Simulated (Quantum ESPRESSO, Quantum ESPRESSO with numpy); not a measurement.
## MgTe: |S| of holes against n = N_ionised, fitted and tested on a withheld row

System: MgTe, 2 Mg and 2 Te in the cell, space group P6_3mc. Cell as run: a = 4.520, b = 4.520, c = 7.330 Å, angles 90.0, 90.0, 120.0°, 4 atoms. From the study “MgTe: polar coupling, polarons and model mobilities”.

Method: DFT PBEsol, scalar-relativistic, plane waves, PseudoDojo norm-conserving pseudopotentials (Quantum ESPRESSO 7.5). Settings shared by all rows: cutoff 84 Ry, fixed occupations. The continuum model cannot tell whether a carrier traps itself on a few atoms, as holes do in many halides and oxides. Two models stand side by side: the polaron model dresses the carrier and counts polar modes alone, while the relaxation-time model keeps the bare mass and adds acoustic and impurity scattering, so their mobilities need not agree. Hellwarth's formula also reads low where kT is well under the phonon energy, by about 3kT/2ħω. These are closed-form models on parabolic, isotropic bands, good for trends.

Parabolic valleys; elastic rates added, polar scattering with in-scattering (Rode's ladder).

The table, with one value held back:

```csv
n = N_ionised (cm⁻³),|S| of holes (μV/K)
1.000e15,?
1.000e16,839
1.000e17,648
1.000e18,468
1.000e19,290
1.000e20,124
```

Choose a law, fit it, and give the withheld |S| of holes (n = N_ionised = 1.000e15 cm⁻³).

**Law.** For a non-degenerate semiconductor the Seebeck coefficient moves by (k/e) ln 10 = 198 μV/K for each decade of carriers, a straight line in log10 n. Only rows with |S| over 200 μV/K (a picked bound, near the onset of degeneracy) and past any maximum of |S| are used. In symbols, S = c0 + c1 log10 n, with |S| of holes in μV/K.

**Fit.** Least squares on 4 rows: the means are 17.5 for log10 n and 561.25 for the value; the sums about the means are Sxx = 5 and Sxy = -913.5. So c1 = Sxy/Sxx = -182.7 and c0 = 561.25 − c1 × 17.5 = 3758.5.

```csv
n = N_ionised (cm⁻³),log10 n,computed,fit,computed − fit
1.000e16,16,839,835.3,3.7
1.000e17,17,648,652.6,-4.6
1.000e18,18,468,469.9,-1.9
1.000e19,19,290,287.2,2.8
```

The slope is -183 μV/K a decade, 92 % of the non-degenerate 198.

**Prediction.** At n = N_ionised = 1.000e15 cm⁻³, log10 n = 15, so the law predicts 1018.0 μV/K. The computed value is 1037 μV/K, 19.0 above the prediction (1.9 % of it). The row lies beyond the fitted rows, so this is an extrapolation. The miss is 5.6 times the rms residual of the fit, 3.4.

So the prediction fails: the law follows the fitted rows but not this one.

Measured cost of this study's runs, whether or not they are used above (PBEsol, MgTe, 4 atoms, cutoff 84 Ry), on shared hosts:

| program | run | k-mesh | dense mesh | hardware | runs | wall time |
| --- | --- | --- | --- | --- | --- | --- |
| Quantum ESPRESSO's pw.x | SCF | 6×6×4 | – | 4 MPI ranks of Arm Neoverse V2 | 1 | 27 s |
| Quantum ESPRESSO's pw.x | SCF | 9×9×4 | – | 4 MPI ranks of Arm Neoverse V2 | 1 | 60 s |
| Quantum ESPRESSO's pw.x | states at fixed density | 18×18×8 | 18×18×8 | 4 MPI ranks of Arm Neoverse V2 | 1 | 2.6 min |
| Quantum ESPRESSO's pw.x | bands at fixed density | – | – | 4 MPI ranks of Arm Neoverse V2 | 9 | 6.1 s to 3 min each |
| Quantum ESPRESSO's pw.x | relaxation of atoms | 6×6×4 | – | 4 MPI ranks of Arm Neoverse V2 | 6 | 2.5 to 5.6 min each |
| Quantum ESPRESSO's ph.x | phonons by linear response | 9×9×4 | – | 4 MPI ranks of Arm Neoverse V2 | 1 | 38 min |
| Quantum ESPRESSO's dynmat.x | zone-centre modes, IR and Raman | 9×9×4 | – | 1 thread of Arm Neoverse V2 | 3 | 0.47 s each |

Each time is that of one step. Some steps read the files of earlier runs, which need not all be listed here.

[Launcher and loader lines and one remark on files are left out of these logs.]

[Logs are printed without paths, hosts, clocks, repeated set-up lines and the standing remarks that a program may print on its own settings, such as how far it seeks lower states.]

[Hosts, paths, dates, database ids (printed as entryN), source tags and the programs' standing remarks are cut or masked in the printed files.]
